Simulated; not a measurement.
# Trilayer H-MoS2: surface electronic structure, part 2 of 3

Aim: the bands that angle-resolved photoemission would see on trilayer H-MoS2, and the vacuum level.

DFT, PBEsol, plane-wave PAW, default files, scalar-relativistic (the session's first sound run).

So far, gap on the k-mesh (eV): step 2 (the crystal that the slab is cut from) 0.841.

## 4. Layer-resolved bands, DOS and potential

The main run: bands along the zone's path, each state's share in the top and middle regions, the DOS and the planar potential.

Input file input.yaml:

```yaml
crystal:
  lattice:
    - [3.1690000002, 0.0, 0.0]
    - [-1.5845000001, 2.7444345048, 0.0]
    - [0.0, 0.0, 30.454296]
  atoms:
    - { symbol: S, position: [0.6666666667, 0.3333333333, 0.7418029045] }
    - { symbol: Mo, position: [0.3333333333, 0.6666666667, 0.6910852895] }
    - { symbol: S, position: [0.6666666667, 0.3333333333, 0.6403868063] }
    - { symbol: S, position: [0.3333333333, 0.6666666667, 0.5506379986] }
    - { symbol: Mo, position: [0.6666666667, 0.3333333333, 0.5] }
    - { symbol: S, position: [0.3333333333, 0.6666666667, 0.4493620014] }
    - { symbol: S, position: [0.6666666667, 0.3333333333, 0.3596131937] }
    - { symbol: Mo, position: [0.3333333333, 0.6666666667, 0.3089147105] }
    - { symbol: S, position: [0.6666666667, 0.3333333333, 0.2581970955] }
kpoints:
  mp_grid: { grid: [12, 12, 1] }
scf:
  occupations: { method: fermi_dirac, width: 0.02 }
  n_extra_bands: 10
hamiltonian:
  xc: pbesol
  pseudopotentials: { kind: paw }
output:
  forces: true
  write_potential: true
  volumetric_format: []
  efg: { contact_densities: true }
  dos:
    projected: true
    de: 0.05
    e_range: [-30, 12]
    method: { smearing: { sigma: 0.12, scheme: gaussian } }
  eigenstates:
    kpoints:
      - [0.33333333, 0.33333333, 0.0]
      - [0.31666667, 0.31666667, 0.0]
      - [0.3, 0.3, 0.0]
      - [0.28333333, 0.28333333, 0.0]
      - [0.26666667, 0.26666667, 0.0]
      - [0.25, 0.25, 0.0]
      # [... 40 more points ...]
      - [0.36666667, 0.26666667, 0.0]
      - [0.35, 0.3, 0.0]
    e_range: [-8.0, 6.0]
    unfold:
      supercell_matrix: [[1, 0, 0], [0, 1, 0], [0, 0, 1]]
      layers:
        axis: 3
        edges: [0.126852, 0.334264, 0.423932, 0.576068, 0.665735, 0.873147]
```

On the command line:

```sh
$ dft run input.yaml --threads 4 --pin off --max-ram 10240MiB --backend cpu --events-out ev --progress --plain --runs-dir out
```

Numbers of over 12 decimals in the logs are rounded to 6 here.

The log of the run:

```text
[...]
Crystal: 9 atoms, lattice volume = 264.864 Å³
Basis set: ecut = 420 eV, 5129 PW (Γ), exchange–correlation on 48×48×432 points (8 copies of the dense FFT grid, shifted against one another)
Bands: 49, of which v1, the nominal top of the filled ones, is band 39 counted from 1 (38 counted from 0)
Symmetry: 12 space group operations
[...]
k-points: 19 of 144 (time reversal used)
[...]
SCF iter   1: F=—  HF=-20010.390498 eV  |F-HF|=—  |Δ(HF+E_count)|=         —  Δρ=5.41e-3  dr2=1.50e-1  ethr=1.77e-3  ⟨swp⟩=10.1  Hψ=4779  notcnv=0
[...]
SCF iter  10: F=-20010.389573 eV  HF=-20010.389573 eV  |F-HF|=3.84e-9  |Δ(HF+E_count)|=   1.42e-9  Δρ=8.94e-7  dr2=8.76e-9  ethr=1.28e-10  ⟨swp⟩=16.9  Hψ=7613  notcnv=0
SCF 1 converged in 10 iterations: F = -20010.389573 eV  dr2 = 8.76e-9
[...]
SCF converged after 10 iterations
Free energy (F): -20010.389573 eV
[...]
Internal energy: -20010.389573 eV  (E = F + TS)
E sigma→0 (E₀):  -20010.389573 eV
Fermi energy:    5.040856 eV
[...]
--- Forces (eV/Å), atoms counted from 1 ---
  atom   1  S      0.00000000     0.00000000     0.07731419
  atom   2  Mo     0.00000000     0.00000000     0.10085503
  atom   3  S      0.00000000     0.00000000     0.03892980
  atom   4  S      0.00000000    -0.00000000    -0.00654859
  atom   5  Mo     0.00000000    -0.00000000     0.00000000
  atom   6  S      0.00000000    -0.00000000     0.00654859
  atom   7  S      0.00000000     0.00000000    -0.03892980
  atom   8  Mo     0.00000000     0.00000000    -0.10085503
  atom   9  S      0.00000000     0.00000000    -0.07731419
  max |Σ_I F_I| component: 1.02e-16 eV/Å
[...]
atom   1  S  V_zz =    -6.106955   η = 0.0000   by run symmetry: allowed
            electrostatic potential = -1629.664139 V   contact ρ = 19703.959679 e/Å³
  atom   2  Mo V_zz =    -8.142394   η = 0.0000   by run symmetry: allowed
            electrostatic potential = -6344.260422 V   contact ρ = 594305.381599 e/Å³
  atom   3  S  V_zz =    -5.209966   η = 0.0000   by run symmetry: allowed
            electrostatic potential = -1629.629614 V   contact ρ = 19704.354381 e/Å³
  atom   4  S  V_zz =    -5.260730   η = 0.0000   by run symmetry: allowed
            electrostatic potential = -1629.618363 V   contact ρ = 19704.359226 e/Å³
  atom   5  Mo V_zz =    -8.365215   η = 0.0000   by run symmetry: allowed
            electrostatic potential = -6344.262838 V   contact ρ = 594305.374229 e/Å³
  atom   6  S  V_zz =    -5.260730   η = 0.0000   by run symmetry: allowed
            electrostatic potential = -1629.618363 V   contact ρ = 19704.359226 e/Å³
  atom   7  S  V_zz =    -5.209966   η = 0.0000   by run symmetry: allowed
            electrostatic potential = -1629.629614 V   contact ρ = 19704.354381 e/Å³
  atom   8  Mo V_zz =    -8.142394   η = 0.0000   by run symmetry: allowed
            electrostatic potential = -6344.260422 V   contact ρ = 594305.381599 e/Å³
  atom   9  S  V_zz =    -6.106955   η = 0.0000   by run symmetry: allowed
            electrostatic potential = -1629.664139 V   contact ρ = 19703.959679 e/Å³
--- Band table (eV; the first three rows and the last of 19) ---
  k-point 0: bands = [... 35 lower, 3.0135, 3.5782, 4.3909, 4.6939, 6.5484, 6.5484, 6.5751, 6.5751, ... 6 higher]
  k-point 1: bands = [... 35 lower, 3.1712, 3.5672, 4.2341, 4.4209, 6.4544, 6.4741, 6.4912, 6.5987, ... 6 higher]
  k-point 2: bands = [... 35 lower, 3.1676, 3.4362, 3.7165, 3.7284, 6.1004, 6.2254, 6.3193, 6.3572, ... 6 higher]
  k-point 18: bands = [... 35 lower, 1.8924, 3.6397, 3.7424, 3.8351, 5.4415, 5.4575, 5.4581, 6.3045, ... 6 higher]
```

Run time: 21 s. Hardware: 4 threads of Arm Neoverse V2, shared host; peak memory 0.89 GiB; 83 s of CPU time.

This step gave:

```
free energy                                                         : -20010.3896 eV
share of occupied states in no projected shell                      : 0.0112 of the occupied states in the window
upper vacuum level less the lowest empty level (Kohn–Sham affinity) : 4.366 eV
```

A(k,E), total over k along the path and E. Zero: valence-band maximum.

Ten even steps from '0' (0.1 eV⁻¹) to '9' (13.9 eV⁻¹), each cell a mean:
```
112454335799999964322333331111
001223445410001245565544443100
232112221000000001110000001332
200000000000000000000000000002
000000000000100000000000000000
000000000012112000000000000000
210000000210000200000000000012
233100003211111131000000123322
001334552111111114322344311000
000124322221111222245543300000
012220000026873112464221342110
332002332342223444212222243233
000022016652324654200000002100
223431233257775221232100001332
234322332420001432112333433332
344333543100000034322211111233
432224310000000001332221112234
200031010000000000122211111002
333422111110001111111233332233
344322111100000111122111124643
100000001111111111001232321001
000000000011111000000001100000
```
Columns: k along the path (Å⁻¹) from 0 to 3.13; rows upwards: E (eV) from -7.35 to 1.99.

A(k,E), top over k along the path and E. Zero: valence-band maximum.

Values in eV⁻¹, 12 rows by 16 columns, each cell a mean:
```
0.34 0.99 1.77 1.71 2.01 2.00 1.58 1.77 2.09 1.80 1.54 1.68 1.73 1.55 0.58 0.33
1.00 0.65 0.55 0.65 0.37 0.09 0.07 0.08 0.14 0.36 0.44 0.34 0.25 0.25 0.78 1.01
0.09 0.05 0.05 0.06 0.05 0.10 0.24 0.17 0.05 0.04 0.04 0.04 0.04 0.04 0.05 0.09
0.79 0.16 0.06 0.06 0.23 0.46 0.36 0.42 0.40 0.08 0.05 0.05 0.07 0.10 0.33 0.81
0.30 0.90 0.95 1.21 1.17 0.70 0.59 0.61 0.80 1.00 0.63 0.88 1.14 0.89 0.71 0.27
0.16 0.45 0.73 0.53 0.33 0.81 1.61 1.23 0.57 0.85 1.67 1.19 0.76 0.78 0.28 0.15
0.65 0.38 0.53 0.83 1.40 1.61 0.75 1.13 1.77 1.22 0.31 0.41 0.50 0.72 0.79 0.66
0.87 1.20 0.83 0.80 1.07 1.52 1.82 1.74 1.09 0.66 0.82 0.76 0.68 0.63 0.97 0.91
1.24 1.05 1.07 1.48 1.01 0.19 0.07 0.09 0.64 1.22 0.97 0.68 0.69 0.73 0.83 1.16
0.72 0.25 0.82 0.51 0.33 0.10 0.05 0.06 0.21 0.44 0.68 0.85 0.77 0.57 0.39 0.75
0.91 1.29 0.74 0.56 0.48 0.52 0.39 0.46 0.52 0.52 0.70 0.56 0.51 0.85 1.30 0.91
0.12 0.06 0.05 0.05 0.14 0.30 0.48 0.39 0.20 0.09 0.11 0.38 0.55 0.41 0.11 0.12
```
Columns: k along the path (Å⁻¹) from 0 to 3.13; rows upwards: E (eV) from -7.35 to 1.99.

A(k,E), middle over k along the path and E. Zero: valence-band maximum.

Ten even steps from '0' (0.04 eV⁻¹) to '9' (4.48 eV⁻¹), each cell a mean:
```
112453225799999854322233322211
111223444310001244455544443101
232121121000000001111000001332
200001100000000000000000000012
000000000001110000000000000000
000000000021112000000000000000
110000000210000210000000000011
233000003111111131000000122332
001333451111111114322244321000
000124322210001111234543200000
011210000026874112454211232110
321101332342124444212222232223
000122016742223554200000002100
223432233158886121342100001322
112211232420002422212333433321
334212334100000033222222211233
342235420000000002311111111233
100032010000000000132111111101
333421100110001111111333321133
245322110000100000111111124642
110000001100000111012222222011
000000000011111000000011100000
```
Columns: k along the path (Å⁻¹) from 0 to 3.13; rows upwards: E (eV) from -7.35 to 1.99.

Peaks of A(k,E) at the labelled points: for each region the eleven nearest the zero at most, each over 6 % of that point's highest, and the highest may be left out; weight and spread sum the levels within three half widths or 0.3 eV, so near peaks share levels. Peaks of the spectral function, the first 40 of 78 rows:

| point | weight on | E (eV) | A (1/eV) | weight near the peak | rms spread of levels (eV) |
| --- | --- | --- | --- | --- | --- |
| K | total | -4.05 | 5.088 | 2 | 0.104 |
| K | total | -3.85 | 5.217 | 3 | 0.179 |
| K | total | -3.61 | 4.834 | 2 | 0.116 |
| K | total | -3.01 | 5.327 | 3 | 0.096 |
| K | total | -2.81 | 8.409 | 3 | 0.096 |
| K | total | -0.95 | 7.262 | 3 | 0.08 |
| K | total | 0.77 | 11.83 | 3 | 0.008 |
| K | total | 1.61 | 4.274 | 1 | 0 |
| K | top | -4.43 | 1.567 | 0.477 | 0.112 |
| K | top | -4.05 | 1.293 | 0.484 | 0.104 |
| K | top | -3.85 | 1.176 | 0.68 | 0.179 |
| K | top | -3.61 | 0.979 | 0.419 | 0.115 |
| K | top | -3.01 | 1.458 | 0.596 | 0.106 |
| K | top | -2.81 | 1.287 | 0.596 | 0.106 |
| K | top | -0.95 | 2.457 | 0.874 | 0.068 |
| K | top | 0.77 | 3.503 | 0.875 | 0 |
| K | top | 1.61 | 0.733 | 0.162 | 0 |
| K | middle | -4.69 | 2.903 | 1.316 | 0.143 |
| K | middle | -4.03 | 0.969 | 0.646 | 0.086 |
| K | middle | -3.85 | 2.228 | 0.818 | 0.136 |
| K | middle | -3.63 | 0.999 | 0.677 | 0.1 |
| K | middle | -2.83 | 3.334 | 0.883 | 0.038 |
| K | middle | -1.05 | 2.529 | 0.976 | 0.096 |
| K | middle | -0.87 | 1.961 | 0.976 | 0.096 |
| K | middle | 0.75 | 4.01 | 0.998 | 0 |
| K | middle | 1.61 | 1.781 | 0.429 | 0 |
| Γ | total | -6.73 | 4.158 | 1 | 0 |
| Γ | total | -6.15 | 4.116 | 1 | 0 |
| Γ | total | -3.61 | 25.65 | 7 | 0.026 |
| Γ | total | -2.47 | 21.58 | 7 | 0.079 |
| Γ | total | -1.67 | 4.381 | 1 | 0 |
| Γ | total | -1.11 | 4.261 | 1 | 0 |
| Γ | total | -0.29 | 4.349 | 2 | 0.151 |
| Γ | total | 0.01 | 4.336 | 1 | 0 |
| Γ | total | 1.89 | 23.73 | 8 | 0.092 |
| Γ | top | -6.73 | 1.419 | 0.349 | 0 |
| Γ | top | -6.15 | 0.993 | 0.24 | 0 |
| Γ | top | -3.61 | 6.934 | 1.788 | 0.016 |
| Γ | top | -2.45 | 5.459 | 1.683 | 0.082 |
| Γ | top | -1.67 | 1.327 | 0.309 | 0 |

The DOS has structure finer than the step of the table below, so its rows give means over 0.5 eV, whole bins alone (the curve runs from -17.1 to 1.72 eV). Peaks (eV: height): total -12.98: 14.2, -4.08: 11.4, -2.78: 9.88, -1.68: 10.1; S 3p -5.98: 5.73, -4.58: 5.65, -4.08: 6.93, -2.78: 6.58; Mo 4d -6.18: 2.78, -4.08: 3.98, -2.98: 3.27, -1.68: 6.09; S 3s -12.98: 11.3; Mo 5p* -6.08: 0.133, -4.58: 0.196, -3.98: 0.196, -1.58: 0.240.

* holds the states left over by the projection beside any projected weight of its own. The DOS by E, zero at the valence-band maximum; means over each step; values in states/eV/cell:

| E (eV) | total | S 3p | Mo 4d | S 3s | Mo 5p* | Mo 5s |
| --- | --- | --- | --- | --- | --- | --- |
| -16.0 | 0 | 0 | 0 | 0 | 0 | 0 |
| -15.5 | 0.0936 | 9.2e-4 | 3.3e-4 | 0.0512 | 1.4e-4 | 0.0409 |
| -15.0 | 1.07 | 0.0257 | 0.00778 | 0.612 | 0.00408 | 0.420 |
| -14.5 | 1.70 | 0.0680 | 0.0336 | 1.06 | 0.0140 | 0.523 |
| -14.0 | 2.71 | 0.125 | 0.117 | 1.99 | 0.0328 | 0.441 |
| -13.5 | 6.87 | 0.254 | 0.610 | 5.56 | 0.0854 | 0.343 |
| -13.0 | 11.1 | 0.232 | 1.72 | 8.91 | 0.0882 | 0.118 |
| -12.5 | 0.472 | 0.00464 | 0.0913 | 0.374 | 0.00141 | 4.9e-4 |
| -12.0 | 0 | 0 | 0 | 0 | 0 | 0 |
| -11.5 | 0 | 0 | 0 | 0 | 0 | 0 |
| -11.0 | 0 | 0 | 0 | 0 | 0 | 0 |
| -10.5 | 0 | 0 | 0 | 0 | 0 | 0 |
| -10.0 | 0 | 0 | 0 | 0 | 0 | 0 |
| -9.5 | 0 | 0 | 0 | 0 | 0 | 0 |
| -9.0 | 0 | 0 | 0 | 0 | 0 | 0 |
| -8.5 | 0 | 0 | 0 | 0 | 0 | 0 |
| -8.0 | 0 | 0 | 0 | 0 | 0 | 0 |
| -7.5 | 0.0436 | 0.0279 | 0.0117 | 0.00176 | 4.7e-4 | 0.00182 |
| -7.0 | 1.48 | 0.981 | 0.357 | 0.0455 | 0.0196 | 0.0791 |
| -6.5 | 6.66 | 4.19 | 2.00 | 0.126 | 0.102 | 0.242 |
| -6.0 | 7.84 | 4.93 | 2.43 | 0.165 | 0.118 | 0.193 |
| -5.5 | 4.18 | 2.70 | 1.19 | 0.157 | 0.0665 | 0.0592 |
| -5.0 | 6.82 | 4.22 | 1.84 | 0.427 | 0.131 | 0.200 |
| -4.5 | 8.25 | 4.89 | 2.50 | 0.478 | 0.159 | 0.220 |
| -4.0 | 9.15 | 5.43 | 3.29 | 0.214 | 0.158 | 0.0523 |
| -3.5 | 5.76 | 3.27 | 2.25 | 0.0890 | 0.124 | 0.0199 |
| -3.0 | 7.79 | 4.69 | 2.69 | 0.209 | 0.164 | 0.0333 |
| -2.5 | 8.39 | 6.23 | 1.70 | 0.236 | 0.189 | 0.0366 |
| -2.0 | 6.55 | 4.46 | 1.78 | 0.117 | 0.159 | 0.0385 |
| -1.5 | 8.28 | 3.00 | 4.89 | 0.123 | 0.196 | 0.0714 |
| -1.0 | 2.28 | 0.694 | 1.49 | 0.0399 | 0.0406 | 0.0113 |
| -0.5 | 0.436 | 0.206 | 0.198 | 0.0230 | 0.00694 | 0.00189 |
| 0.0 | 0.110 | 0.0475 | 0.0535 | 0.00697 | 0.00146 | 9.2e-4 |
| 0.5 | 0.264 | 0.0742 | 0.168 | 0.00491 | 0.0108 | 0.00589 |
| 1.0 | 4.77 | 1.32 | 3.15 | 0.0745 | 0.166 | 0.0647 |

This run's widths, added to any smearing of the DOS itself: Gaussian 0.1 eV, Lorentzian 0.1 eV. Table of intensity by binding energy, zero at the valence-band maximum; values in % of the maximum within 13 eV:

| binding energy (eV) | 21.2 eV | 60 eV | 150 eV | 1486.7 eV | 5414.7 eV |
| --- | --- | --- | --- | --- | --- |
| -1.0 | 0.437 | 0.304 | 0.290 | 0.174 | 0.0635 |
| -0.5 | 0.654 | 0.447 | 0.417 | 0.260 | 0.0925 |
| 0.0 | 1.79 | 1.10 | 1.01 | 0.751 | 0.276 |
| 0.5 | 5.58 | 3.61 | 3.10 | 2.26 | 0.799 |
| 1.0 | 27.5 | 17.3 | 11.6 | 11.0 | 3.38 |
| 1.5 | 93.2 | 60.3 | 44.7 | 36.3 | 11.1 |
| 2.0 | 53.3 | 38.9 | 46.7 | 18.2 | 5.83 |
| 2.5 | 67.0 | 51.1 | 63.5 | 23.1 | 8.09 |
| 3.0 | 73.2 | 50.0 | 51.3 | 27.4 | 9.14 |
| 3.5 | 58.3 | 38.9 | 37.7 | 21.5 | 6.61 |
| 4.0 | 92.1 | 64.7 | 66.7 | 33.9 | 11.2 |
| 4.5 | 73.7 | 56.5 | 61.5 | 29.9 | 12.9 |
| 5.0 | 59.3 | 45.1 | 50.5 | 24.2 | 10.7 |
| 5.5 | 37.2 | 27.0 | 30.6 | 14.0 | 5.21 |
| 6.0 | 72.6 | 51.7 | 56.3 | 26.4 | 9.19 |
| 6.5 | 59.5 | 39.6 | 44.3 | 22.1 | 7.87 |
| 7.0 | 12.6 | 8.07 | 10.1 | 4.95 | 2.04 |
| 7.5 | 1.54 | 1.09 | 1.24 | 0.635 | 0.272 |
| 8.0 | 0.726 | 0.559 | 0.615 | 0.330 | 0.160 |
| 8.5 | 0.471 | 0.396 | 0.430 | 0.247 | 0.137 |
| 9.0 | 0.340 | 0.322 | 0.347 | 0.215 | 0.137 |
| 9.5 | 0.261 | 0.291 | 0.311 | 0.210 | 0.151 |
| 10.0 | 0.208 | 0.290 | 0.308 | 0.227 | 0.182 |
| 10.5 | 0.171 | 0.323 | 0.340 | 0.273 | 0.239 |
| 11.0 | 0.143 | 0.408 | 0.426 | 0.370 | 0.345 |
| 11.5 | - | 0.612 | 0.634 | 0.585 | 0.569 |
| 12.0 | - | 1.21 | 1.24 | 1.19 | 1.19 |
| 12.5 | - | 5.55 | 5.53 | 5.43 | 5.42 |
| 13.0 | - | 102 | 103 | 103 | 104 |
| 13.5 | - | 52.9 | 57.0 | 55.6 | 58.4 |
| 14.0 | - | 19.3 | 21.9 | 21.6 | 23.8 |
| 14.5 | - | 10.6 | 12.3 | 12.3 | 14.2 |
| 15.0 | - | 6.10 | 7.23 | 7.54 | 9.05 |
| 15.5 | - | 0.746 | 0.871 | 0.912 | 1.05 |
| 16.0 | - | 0.312 | 0.343 | 0.330 | 0.350 |
| 16.5 | - | 0.208 | 0.226 | 0.212 | 0.218 |
| 17.0 | - | 0.154 | 0.166 | 0.152 | 0.153 |

Maxima picked by a test of local sharpness, so broad peaks and shoulders can be missing; peaks within 0.45 eV of a curve's cut are left out. Valence peaks, by row:

| photon energy (eV) | binding energy (eV) | height (% of the maximum within 13 eV) | main shell | its share (%) |
| --- | --- | --- | --- | --- |
| 21.2 | 6.103 | 75.06 | Mo 4d | 51.47 |
| 21.2 | 4.553 | 75.58 | Mo 4d | 49.99 |
| 21.2 | 4.053 | 95.54 | Mo 4d | 54.88 |
| 21.2 | 3.553 | 59.51 | Mo 4d | 59.88 |
| 21.2 | 2.753 | 79.82 | S 3p | 52.93 |
| 21.2 | 1.653 | 100 | Mo 4d | 75.17 |
| 60 | 13 | 104.8 | S 3s | 83.03 |
| 60 | 6.103 | 53.39 | S 3p | 54.26 |
| 60 | 4.553 | 58.43 | S 3p | 53.29 |
| 60 | 4.053 | 67.65 | S 3p | 51.87 |
| 60 | 2.703 | 57.38 | S 3p | 59.55 |
| 60 | 1.653 | 64.74 | Mo 4d | 67.06 |
| 150 | 13.05 | 106.3 | S 3s | 92.66 |
| 150 | 6.053 | 57.62 | S 3p | 84.11 |
| 150 | 4.553 | 63.74 | S 3p | 79.16 |
| 150 | 4.053 | 69.8 | S 3p | 82.15 |
| 150 | 2.703 | 66.1 | S 3p | 85.34 |
| 150 | 1.653 | 48.62 | S 3p | 67.36 |
| 1487 | 13.05 | 106.2 | S 3s | 88.73 |
| 1487 | 6.103 | 27.13 | Mo 4d | 58.32 |
| 1487 | 4.603 | 31.14 | Mo 4d | 50.13 |
| 1487 | 4.053 | 35.1 | Mo 4d | 61.57 |
| 1487 | 2.803 | 29.56 | Mo 4d | 53.98 |
| 1487 | 1.653 | 39.05 | Mo 4d | 79.52 |
| 5415 | 13.05 | 107.2 | S 3s | 96.42 |
| 5415 | 6.053 | 9.415 | Mo 4d | 44.81 |
| 5415 | 4.603 | 13.88 | S 3s | 43.75 |
| 5415 | 4.053 | 11.63 | Mo 4d | 50.21 |
| 5415 | 2.803 | 10.52 | Mo 4d | 41.05 |
| 5415 | 1.653 | 12.07 | Mo 4d | 69.54 |

From the valence-band maximum. Table of planar mean, electrostatic potential by z:

| z (Å) | planar mean, electrostatic potential (eV) |
| --- | --- |
| 0 | 5.10 |
| 1 | 5.10 |
| 2 | 5.10 |
| 3 | 5.10 |
| 4 | 5.10 |
| 5 | 5.09 |
| 6 | 4.96 |
| 7 | 1.58 |
| 8 | -8.77 |
| 9 | -14.5 |
| 10 | -10.7 |
| 11 | -8.54 |
| 12 | 2.97 |
| 13 | -1.11 |
| 14 | -8.59 |
| 15 | -17.6 |
| 16 | -8.10 |
| 17 | -7.62 |
| 18 | 3.60 |
| 19 | -4.38 |
| 20 | -7.80 |
| 21 | -19.3 |
| 22 | -7.38 |
| 23 | -5.79 |
| 24 | 4.49 |
| 25 | 5.07 |
| 26 | 5.10 |
| 27 | 5.10 |
| 28 | 5.10 |
| 29 | 5.10 |
| 30 | 5.10 |

Shapes are the site's partial DOS without matrix elements, which overweights lines from ligand s bands. The intensity by emission energy less the core level's binding energy, zero at the valence-band maximum; read off at these points; values in % of the unpolarised maximum:

| emission energy less the core level's binding energy (eV) | S K-beta | S K-beta, E along x | S K-beta, E along y | S K-beta, E along z | S L2,3 | Mo L-beta2 |
| --- | --- | --- | --- | --- | --- | --- |
| -17.00 | 0.363 | 0.349 | 0.349 | 0.390 | 0.0738 | 2.37 |
| -16.50 | 0.416 | 0.398 | 0.398 | 0.453 | 0.105 | 2.84 |
| -16.00 | 0.500 | 0.471 | 0.471 | 0.557 | 0.169 | 3.53 |
| -15.50 | 0.678 | 0.618 | 0.618 | 0.798 | 0.787 | 4.61 |
| -15.00 | 1.16 | 1.01 | 1.01 | 1.46 | 6.80 | 6.38 |
| -14.50 | 1.91 | 1.71 | 1.71 | 2.31 | 11.6 | 9.38 |
| -14.00 | 2.94 | 2.68 | 2.68 | 3.45 | 21.6 | 14.3 |
| -13.50 | 4.26 | 3.77 | 3.77 | 5.24 | 57.7 | 20.4 |
| -13.00 | 3.82 | 3.07 | 3.07 | 5.32 | 94.7 | 22.8 |
| -12.50 | 1.78 | 1.51 | 1.51 | 2.32 | 5.83 | 18.0 |
| -12.00 | 1.22 | 1.14 | 1.14 | 1.39 | 0.635 | 12.3 |
| -11.50 | 1.18 | 1.15 | 1.15 | 1.26 | 0.290 | 9.13 |
| -11.00 | 1.29 | 1.27 | 1.27 | 1.32 | 0.171 | 7.80 |
| -10.50 | 1.48 | 1.48 | 1.48 | 1.49 | 0.114 | 7.51 |
| -10.00 | 1.77 | 1.78 | 1.78 | 1.76 | 0.0827 | 7.91 |
| -9.50 | 2.21 | 2.23 | 2.23 | 2.16 | 0.0639 | 8.93 |
| -9.00 | 2.87 | 2.91 | 2.91 | 2.79 | 0.0523 | 10.7 |
| -8.50 | 3.98 | 4.05 | 4.05 | 3.85 | 0.0457 | 13.7 |
| -8.00 | 6.17 | 6.26 | 6.26 | 5.99 | 0.0439 | 18.7 |
| -7.50 | 12.0 | 11.9 | 11.9 | 12.2 | 0.0680 | 27.4 |
| -7.00 | 31.6 | 32.1 | 32.1 | 30.5 | 0.524 | 41.6 |
| -6.50 | 66.4 | 71.7 | 71.7 | 55.8 | 1.38 | 58.6 |
| -6.08 | 79.1 | 89.0 | 89.0 | 59.3 | 1.71 | 68.9 |
| -6.00 | 78.3 | 88.1 | 88.1 | 58.8 | 1.81 | 70.2 |
| -5.50 | 67.7 | 69.8 | 69.8 | 63.5 | 1.71 | 76.1 |
| -5.00 | 79.8 | 71.6 | 71.6 | 96.3 | 4.53 | 84.3 |
| -4.68 | 88.8 | 80.9 | 80.9 | 105 | 5.82 | 90.7 |
| -4.50 | 90.8 | 86.8 | 86.8 | 98.7 | 5.15 | 94.0 |
| -4.18 | 92.7 | 99.5 | 99.5 | 79.1 | 2.66 | 98.3 |
| -4.00 | 91.7 | 103 | 103 | 70.1 | 2.41 | 99.6 |
| -3.50 | 78.6 | 88.3 | 88.3 | 59.3 | 1.01 | 99.2 |
| -3.00 | 88.9 | 86.4 | 86.4 | 93.9 | 2.21 | 96.4 |
| -2.58 | 100.0 | 86.0 | 86.0 | 128 | 2.65 | 93.4 |
| -2.50 | 99.5 | 84.7 | 84.7 | 129 | 2.44 | 93.0 |
| -2.00 | 81.5 | 65.3 | 65.3 | 114 | 1.21 | 93.5 |
| -1.50 | 55.1 | 41.9 | 41.9 | 81.6 | 1.31 | 90.1 |
| -1.00 | 26.4 | 20.3 | 20.3 | 38.5 | 0.465 | 70.3 |
| -0.50 | 12.6 | 9.08 | 9.08 | 19.6 | 0.247 | 46.6 |
| 0.00 | 6.81 | 5.06 | 5.06 | 10.3 | 0.0845 | 30.0 |
| 0.50 | 4.09 | 3.35 | 3.35 | 5.57 | 0.0149 | 20.2 |
| 1.00 | 2.87 | 2.46 | 2.46 | 3.70 | 0.0107 | 14.4 |

The spectra weight each projected shell by its atomic cross section (Dirac–Hartree–Slater) and angular factor, for linear light with the analyser at 0° from the polarisation. Broadening, on top of any smearing of the DOS itself: a Gaussian of 0.1 eV and a Lorentzian of 0.1 eV plus 0 times the binding energy (full widths), Fermi edge at 300 K. Each atom is damped by exp[−depth/(λ cos θ)], θ = 45° from the normal, λ from the universal curve. Curves are cut 10 eV under the photon energy, above any shell that the free atom's threshold puts out of reach, or at the lower edge of the window: 11.2 eV at 21.2 eV, 17.1 eV at 60 eV, 17.1 eV at 150 eV, 17.1 eV at 1486.7 eV and 17.1 eV at 5414.7 eV. A star in tables and legends marks shells that hold the states left over by the projection (1.1 % of the filled ones), a stand-in for orbitals that the files don't project on. Dipole terms alone, which is rough above 3 keV; no background, satellites or final-state effects.

(Part 2 of 3 ends here.)

[Logs are printed without paths, hosts, clocks, repeated set-up lines and the standing remarks that a program may print on its own settings, such as how far it seeks lower states.]

[Hosts, paths, dates, database ids (printed as entryN), source tags and the programs' standing remarks are cut or masked in the printed files.]

[Maps of the electrostatic potential energy from the program leave out the sawtooth potential of an applied field or a dipole correction, so their vacuum need not be flat; work functions include it.]
